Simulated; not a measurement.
# H_C in SiC (F-43m), charge 0, part 2 of 2

Wanted: the geometry of H_C at charge 0 in SiC (F-43m), and the states that it brings. We take a cell of 54 host atoms with 1 C taken out and 1 H put in.

Plane-wave PAW DFT, r2SCAN; relaxation and single points of a defect supercell.

So far: Set-up; Relaxing the atoms, r2SCAN.

## (3) Single point

Level of this step: plane-wave PAW DFT, r2SCAN; single point of a neutral defect supercell on the structure relaxed with r2SCAN.

This run also reports how far each state near the gap is spread, and the spin density at the nuclei.

q0_M1.point/input.yaml

```yaml
crystal:
  checkpoint: "../q0_M1.relax.run"
  host: checkpoint
basis:
  ecutwfc: 500
  xc_grid: 2
hamiltonian:
  xc: r2scan
kpoints:
  mp_grid: { grid: [2, 2, 2], shift: [0.5, 0.5, 0.5] }
magnetization:
  spin_polarized: true
  initial_magnetization: 1
  spin_locking: { lock_magnetization: hard }
scf:
  occupations: { method: fixed }
  max_iter: 80
output:
  forces: true
  eigenvalues: true
  charged_corrections:
    epsilon: 7.01
    static_epsilon: 10.34
    defect_position: [0.416667, 0.416667, 0.416667]
  eigenstates: { localisation: true }
  populations: true
  efg: {}
checkpoint:
  read: "../q0_M1.relax.run"
  write: "../q0_M1.point.run"
  compress: false
  write_wavefunctions: false
  write_every: 100000
```

On the command line:

```
> dft run input.yaml --threads 4 --pin off --max-ram 7536MiB --backend cpu --events-out ev --progress --plain --runs-dir out
```

Numbers of over 12 decimals in the logs are rounded to 6 here.

The program printed:

```text
[...]
crystal.checkpoint: the structure is that of <dir>, a `relax` run, at its step 13: its result, under r2scan at a charge of 0 e; 54 atoms read, 0 with a starting moment; crystal.structure_sha256 for this input is
[...]
Crystal: 54 atoms, lattice volume = 558.130 Å³
Basis set: ecut = 500 eV, 14163 PW (Γ), exchange–correlation on 144×144×144 points (8 copies of the dense FFT grid, shifted against one another)
Bands: 161, of which v1, the nominal top of the filled ones, is band 107 counted from 1 (106 counted from 0)
Symmetry: 1 space group operations
[...]
k-points: 4 of 8 (time reversal used)
[...]
Stability of the state it starts from, as read at its close in the collinear treatment: not read, because the mixer in use, unlike msr1, does not test its closes by its own steps (another_mixer); its run was given moments
Starting moments: Σ|m| = 1 μB on 54 of 54 sites; this step starts from the density that it was given
[...]
SCF iter   1: F=—  HF=-23825.319819 eV  |F-HF|=—  |Δ(HF+E_count)|=         —  Δρ=4.17e-7 (↑4.17e-7 ↓4.11e-7)  dr2=2.53e-9  dr2_τ=1.85e-11  dr2_m=2.92e-12  M=1.000 μB ∫|m|=1.118 μB  β_m=1.20  ethr=3.76e-12  ⟨swp⟩=3.2  Hψ=3020  notcnv=0
[...]
SCF iter   2: F=-23825.319819 eV  HF=-23825.319819 eV  |F-HF|=1.07e-9  |Δ(HF+E_count)|=  8.44e-10  Δρ=3.12e-7 (↑3.12e-7 ↓3.12e-7)  dr2=1.43e-9  dr2_τ=1.02e-11  dr2_m=3.47e-13  M=1.000 μB ∫|m|=1.118 μB  ethr=1.19e-12  ⟨swp⟩=2.0  Hψ=1964  notcnv=0
SCF 1 converged in 2 iterations: F = -23825.319819 eV  dr2 = 1.43e-9
[...]
this state was not tested for a lower state beside it, because the mixer in use, unlike msr1, does not test its closes by its own steps (another_mixer; see scf.mixing.algorithm and scf.lower_state_search)
SCF converged after 2 iterations
Magnetization: 1.0000 μB (107.0000 up, 106.0000 down)
Absolute magnetization: 1.1206 μB (∫|ρ↑−ρ↓|, with the PAW one-centre terms)
[...]
Per-site moments (μB) at R_I (Å): [(0.000135962, 0.777872), (0.000234457, 0.774875), (0.0033539, 0.771799), [... 51 left out ...]
Free energy (F): -23825.319819 eV
[...]
Internal energy: -23825.319819 eV  (E = F + TS)
E sigma→0 (E₀):  -23825.319819 eV
Fermi energy:    11.008525 (↑ 11.008525, ↓ 9.802340) eV
[...]
--- Forces (eV/Å), atoms counted from 1 ---
  atom   1  Si     0.00248822    -0.00083460    -0.00285244
  atom   2  C      0.00015432     0.00128214    -0.00103761
  [... 7 atoms left out ...]
  atom  10  C     -0.00017644    -0.00562360    -0.00403293
  [... 13 atoms left out ...]
  atom  24  C     -0.00388923     0.00140495    -0.00121121
  [... 2 atoms left out ...]
  atom  27  Si    -0.00696199    -0.01290691    -0.01254410
  atom  28  H     -0.01661295     0.00126850     0.00683632
  atom  29  Si     0.01486042     0.00422556     0.00514241
  atom  30  C      0.00490013     0.00793082    -0.00113117
  [... 1 atom left out ...]
  atom  32  C     -0.00095706    -0.00232387     0.00242567
  atom  33  Si     0.00249720     0.00173688     0.00443934
  [... 11 atoms left out ...]
  atom  45  Si    -0.00080362     0.01021054     0.00598134
  atom  46  C     -0.00215381     0.00349891     0.00590403
  [... 8 atoms left out ...]
  max |Σ_I F_I| component: 2.94e-3 eV/Å
--- PAW observables at the nuclei: V_zz in 10²¹ V/m², potentials from the cell's mean, atoms counted from 1 ---
  [... 18 lines on atoms farther from the defect left out ...]
  atom  10  C  V_zz =    +0.462758   η = 0.6402   by run symmetry: allowed
            electrostatic potential = -418.291962 V   contact ρ = 864.772002 e/Å³   contact ρ_s (e/Å³): all electrons +0.283719, valence +0.298794
  [... 26 lines on atoms farther from the defect left out ...]
  atom  24  C  V_zz =    +1.469315   η = 0.1120   by run symmetry: allowed
[...]
atom  27  Si V_zz =    +2.702808   η = 0.1992   by run symmetry: allowed
[...]
atom  28  H  V_zz =    +1.479045   η = 0.0028   by run symmetry: allowed
[...]
atom  29  Si V_zz =    -2.478733   η = 0.4529   by run symmetry: allowed
[...]
atom  30  C  V_zz =    -0.161731   η = 0.4414   by run symmetry: allowed
[...]
atom  32  C  V_zz =    +1.468297   η = 0.1138   by run symmetry: allowed
[...]
atom  33  Si V_zz =    -2.483008   η = 0.4453   by run symmetry: allowed
[...]
atom  45  Si V_zz =    +2.665752   η = 0.2150   by run symmetry: allowed
[...]
atom  46  C  V_zz =    +0.459134   η = 0.6225   by run symmetry: allowed
[...]
--- Band table (eV; the first three rows and the last of 8) ---
[...]
[... further k-points left out ...]
--- Löwdin populations: 54 sites ---
  site symbol       q [e]    m [muB]
     0     Si      2.8969     0.0006
     1      C      5.0203     0.0007
  [... 7 atoms left out ...]
     9      C      5.0052     0.0348
  [... 13 atoms left out ...]
    23      C      4.9676    -0.0006
  [... 2 atoms left out ...]
    26     Si      3.1061     0.3205
    27      H      1.1479    -0.0271
    28     Si      3.2425     0.0389
    29      C      5.0118     0.0167
  [... 1 atom left out ...]
    31      C      4.9675    -0.0006
    32     Si      3.2427     0.0389
  [... 11 atoms left out ...]
    44     Si      3.1078     0.3185
    45      C      5.0053     0.0353
  [... 8 atoms left out ...]
  spilling = 0.010461 (of n_electrons = 213.000000)
```

Wall time 52 s (4 threads of Arm Neoverse V1, shared host); peak memory 2.7 GiB.

From eigenstates.tsv, first k-point; energies on the run's zero. The participation number counts the atoms that a state is spread over, of 54; bands count from 0.

```tsv
spin	band	energy (eV)	occupation	participation	largest share on	share
down	100	8.424	1.00	35.0	C54	0.05
down	101	8.510	1.00	37.6	C54	0.05
down	102	8.547	1.00	35.3	C54	0.05
down	103	8.978	1.00	34.2	C18	0.05
down	104	8.991	1.00	34.0	C18	0.05
down	105	9.802	1.00	13.6	Si29	0.14
down	106	11.837	0.00	23.6	Si27	0.12
down	107	12.102	0.00	45.5	Si45	0.05
down	108	12.177	0.00	48.7	Si33	0.03
down	109	12.285	0.00	45.3	Si27	0.05
down	110	12.565	0.00	16.3	Si29	0.15
up	101	8.499	1.00	37.7	C54	0.05
up	102	8.529	1.00	35.2	C54	0.05
up	103	8.961	1.00	33.8	C18	0.05
up	104	8.981	1.00	33.8	C18	0.05
up	105	9.696	1.00	14.7	H28	0.14
up	106	11.008	1.00	12.2	Si27	0.16
up	107	11.989	0.00	46.9	Si29	0.05
up	108	12.122	0.00	45.4	Si33	0.05
up	109	12.198	0.00	49.8	Si27	0.03
up	110	12.368	0.00	16.4	Si29	0.14
up	111	12.763	0.00	44.9	Si33	0.05
```

Under r2SCAN at the first k-point of a 2×2×2 shifted mesh, the highest filled state is spin up, spread over 12 of 54 atoms, and the lowest empty one, 0.83 eV above it, is spin down, spread over 24 of 54 atoms.

Löwdin populations of the atoms near the centre, and their excess over far atoms of the same element, which can also hold differences between inequivalent host sites (the log counts sites from 0):

```tsv
atom	distance from the centre (Å)	electrons	excess
H28	0.97	1.148	-
Si33	1.82	3.243	0.347
Si29	1.82	3.243	0.347
Si45	1.99	3.108	0.212
Si27	1.99	3.106	0.210
C32	2.99	4.968	-0.054
C24	2.99	4.968	-0.054
C46	3.08	5.005	-0.016
```

The largest moments in the atoms' spheres: Si27 0.04, Si45 0.04, C46 0.03, C10 0.03, H28 0.01, Si9 0.01 μB.

Contact couplings A = (2/3) μ0 ge μB gN μN ρs / (2S h), for each element's most abundant magnetic isotope:

```tsv
atom	isotope	distance from the centre (Å)	contact spin density (e/Å³)	A (MHz)
Si27	29Si	1.99	2.26	-298.1
Si45	29Si	1.99	2.18	-287.5
H28	1H	0.97	-0.0877	-58.1
Si9	29Si	4.74	0.417	-54.9
C10	13C	3.08	0.284	47.3
C46	13C	3.08	0.274	45.6
Si29	29Si	1.82	0.257	-33.9
Si33	29Si	1.82	0.257	-33.8
Si7	29Si	4.74	0.148	-19.4
Si21	29Si	4.73	0.147	-19.4
```

From the caveats of place-levels on the r2SCAN run of this state at a 2×2×2 shifted mesh, each cut to its opening words:

- charge 0 (1 μB): flagged: stability check not made

## (4) Results

```json
{
  "charge": "0",
  "total moment": "1.00 μB, locked in the input",
  "energy gained in the first finished relaxation of this state as set up": "2.66 eV, from the randomly displaced start",
  "largest displacement from the ideal sites": "0.97 Å",
  "neighbours of H28": "Si 1.62, Si 1.62, C 2.53, C 2.53, C 2.53, C 2.53, Si 2.56, Si 2.56 Å",
  "move of H28 off its site": "0.97 Å",
  "highest filled state at the first k-point": "spin up, spread over 12 of 54 atoms",
  "lowest empty state at the first k-point": "0.83 eV above it, spin down, spread over 24 of 54 atoms",
  "largest contact hyperfine coupling": "-298 MHz (29Si, Si27)"
}
```

In words: At charge 0 the cell relaxes by 2.66 eV from its start (a figure that depends in part on that start) in its first finished relaxation; after the last one (r2SCAN) atoms stand up to 0.97 Å from the ideal sites; at the first k-point the highest filled state is spread over 12 of 54 atoms and the lowest empty one lies 0.83 eV above it. place-levels (r2SCAN) holds charge 0 at 1 μB, and puts (+1/0) at 1.62 eV and (0/−1) at 1.97 eV (with band filling) above the valence top, with a gap of 1.71 eV. The energy fell by 2.661 eV from the randomly displaced start; against the sites as typed, H28 ends farthest off, by 0.97 Å, once the mean shift is taken out. H28 ends 0.97 Å from where it was put, so the defect's name tells the start alone. Limits: r2SCAN makes the gap too small and tends to spread out bound carriers.

[Logs are printed without paths, hosts, clocks, repeated set-up lines and the standing remarks that a program may print on its own settings, such as how far it seeks lower states.]

[Hosts, paths, dates, database ids (printed as entryN), source tags and the programs' standing remarks are cut or masked in the printed files.]

[A defect's name tells the site on which it was built; relaxed atoms can leave that site.]

[For some hosts the program warned that the k-mesh of the response run may be too coarse for force constants and the static dielectric constant; such warnings are not shown here.]
